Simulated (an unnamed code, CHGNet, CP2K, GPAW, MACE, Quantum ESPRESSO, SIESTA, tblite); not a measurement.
**A faulty CP2K run on void in ZrH (64 atoms)**

Program: CP2K 2026.2, a calculation on a cell of 32 Zr and 32 H, 14.6 Å³ an atom.

Contents of input.inp:

```
&GLOBAL
  PROJECT cell
  RUN_TYPE ENERGY_FORCE
  PRINT_LEVEL LOW
&END GLOBAL
&FORCE_EVAL
  METHOD QS
  STRESS_TENSOR ANALYTICAL
  &DFT
    BASIS_SET_FILE_NAME BASIS_MOLOPT
    POTENTIAL_FILE_NAME GTH_POTENTIALS
    &MGRID
      CUTOFF 600
      REL_CUTOFF 50
      NGRIDS 5
    &END MGRID
    &QS
      EPS_DEFAULT 1.0E-12
    &END QS
    &SCF
      SCF_GUESS ATOMIC
      EPS_SCF 1.0E-06
      MAX_SCF 60
      ADDED_MOS 36
      &DIAGONALIZATION
        ALGORITHM STANDARD
      &END DIAGONALIZATION
      &SMEAR ON
        METHOD FERMI_DIRAC
        ELECTRONIC_TEMPERATURE [K] 580
      &END SMEAR
      &MIXING
        METHOD DIRECT_P_MIXING
        ALPHA 1.0
      &END MIXING
      &PRINT
        &RESTART OFF
        &END RESTART
      &END PRINT
    &END SCF
    &XC
      &XC_FUNCTIONAL PBE
      &END XC_FUNCTIONAL
    &END XC
    &PRINT
      &MULLIKEN ON
      &END MULLIKEN
      &HIRSHFELD ON
        SHAPE_FUNCTION DENSITY
      &END HIRSHFELD
      &MO ON
        EIGENVALUES T
        OCCUPATION_NUMBERS T
        MO_INDEX_RANGE 197 220
        &EACH
          QS_SCF 0
        &END EACH
        ADD_LAST NUMERIC
      &END MO
    &END PRINT
  &END DFT
  &SUBSYS
    &CELL
      A 9.72840 0.00000 0.00000
      B 0.00000 9.72840 0.00000
      C 0.00000 0.00000 9.89600
    &END CELL
    &COORD
      Zr 0.01051 1.54292 0.00732
      Zr 1.65587 0.04961 2.47172
      H 9.72023 9.71955 3.73713
      H 9.72509 0.00739 1.25293
      Zr 9.71371 1.62367 4.96453
      Zr 1.57513 0.02685 7.43506
      H 9.71838 0.00749 8.64524
      H 0.01644 9.68462 6.24537
      Zr 0.05283 4.88405 9.88789
      Zr 1.57016 3.29326 2.50972
[... 50 atom lines left out ...]
      H 6.46112 6.49954 1.21454
      Zr 6.50519 8.07399 5.04815
      Zr 8.04033 6.56365 7.46821
      H 6.53009 6.51034 8.67464
    &END COORD
    &KIND Zr
      BASIS_SET DZVP-MOLOPT-SR-GTH-q12
      POTENTIAL GTH-PBE-q12
    &END KIND
    &KIND H
      BASIS_SET DZVP-MOLOPT-SR-GTH-q1
      POTENTIAL GTH-PBE-q1
    &END KIND
  &END SUBSYS
  &PRINT
    &FORCES ON
    &END FORCES
    &STRESS_TENSOR ON
    &END STRESS_TENSOR
  &END PRINT
&END FORCE_EVAL
```

On the command line:

```bash
$ OMP_NUM_THREADS=2 cp2k.psmp -i input.inp > output.txt
```

Numbers of over 12 decimals in the logs are rounded to 6 here.

Output:

```text
CP2K| version string:                                       CP2K version 2026.2
 CP2K| Input file name                                                 input.inp
 GLOBAL| Basis set file name                                        BASIS_MOLOPT
 GLOBAL| Potential file name                                      GTH_POTENTIALS
 GLOBAL| Run type                                                   ENERGY_FORCE
 GLOBAL| Total number of message passing processes                             1
 GLOBAL| Number of threads for this process                                    2
 TOTAL NUMBERS AND MAXIMUM NUMBERS
  Total number of            - Atomic kinds:                                   2
                             - Atoms:                                         64
                             - Shell sets:                                    64
                             - Shells:                                       352
                             - Primitive Cartesian functions:                384
                             - Cartesian basis functions:                   1152
                             - Spherical basis functions:                    992
  Maximum angular momentum of- Orbital basis functions:                        3
                             - Local part of the GTH pseudopotential:          2
                             - Non-local part of the GTH pseudopotential:      4
 SCF PARAMETERS         Density guess:                                    ATOMIC
                        max_scf:                                              60
                        eps_scf:                                        1.00E-06
                        added MOs                                        36    0
                        Mixing method:                           DIRECT_P_MIXING
                        Smear method:                                FERMI_DIRAC
                        Electronic temperature [K]:                        580.0
                        Electronic temperature [a.u.]:                  1.84E-03
                        Accuracy threshold:                             1.00E-10
 Extrapolation method: initial_guess
 Number of electrons:                                                        416
 Number of occupied orbitals:                                                208
 Number of molecular orbitals:                                               244
 Number of orbital functions:                                                992
 Number of independent orbital functions:                                    992
 SCF WAVEFUNCTION OPTIMIZATION
  Step     Update method    Convergence         Total energy    Change
     1 P_Mix/Diag. 0.10E+01     1.86318543     -1532.0989355232 -1.53E+03
     2 P_Mix/Diag. 0.10E+01     2.25836290     -1525.7519133019  6.35E+00
     3 P_Mix/Diag. 0.10E+01   287.97249268     -1386.4629896236  1.39E+02
[...]
59 P_Mix/Diag. 0.10E+01   362.11636520      2136.8077831530  1.65E+01
    60 P_Mix/Diag. 0.10E+01   362.11285543      2120.3393315252 -1.65E+01
  Leaving inner SCF loop after reaching    60 steps.
  Electronic density on regular grids:       -416.0000000000        0.0000000000
  Core density on regular grids:              415.9999999997       -0.0000000003
  Total charge density on r-space grids:       -0.0000000003
  Total charge density g-space grids:          -0.0000000003
  Overlap energy of the core charge distribution:               3.593e-11
  Self energy of the core charge distribution:              -2810.864529
  Core Hamiltonian energy:                                    910.576492
  Hartree energy:                                            4281.010896
  Exchange-correlation energy:                               -260.383515
  Electronic entropic energy:                                  -1.98289e-07
  Fermi energy:                                                -7.495256
  Total energy:                                              2120.339332
  Total energy (extrapolated to T->0):                       2120.339332
 *   ___                                                                       *
 *  /   \                                                                      *
 * [ABORT]                                                                     *
 *  \___/     SCF run NOT converged. To continue the calculation regardless,   *
 *    |             please set the keyword IGNORE_CONVERGENCE_FAILURE.         *
 *  O/|                                                                        *
 * /| |                                                                        *
```

Wall time 17 min (2 threads of Arm Neoverse V1, shared host); peak memory 1.6 GiB.

Banners, paths, timers and routine set-up lines are dropped from the logs unmarked, and long logs keep their key lines alone; longer cuts are marked.

Q: Name the fault.

Mixing far too strong: mixer DIRECT_P_MIXING and mixing weight 1.0.

The run ended unconverged.

[Also dropped from logs without a mark: logging warnings of Python, and SIESTA's first energy breakdown and zero terms.]

[Logs are printed without paths, hosts, clocks, repeated set-up lines and the standing remarks that a program may print on its own settings, such as how far it seeks lower states.]

[Hosts, paths, dates, database ids (printed as entryN), source tags and the programs' standing remarks are cut or masked in the printed files.]

[This study's Quantum ESPRESSO runs used version 7.5.]
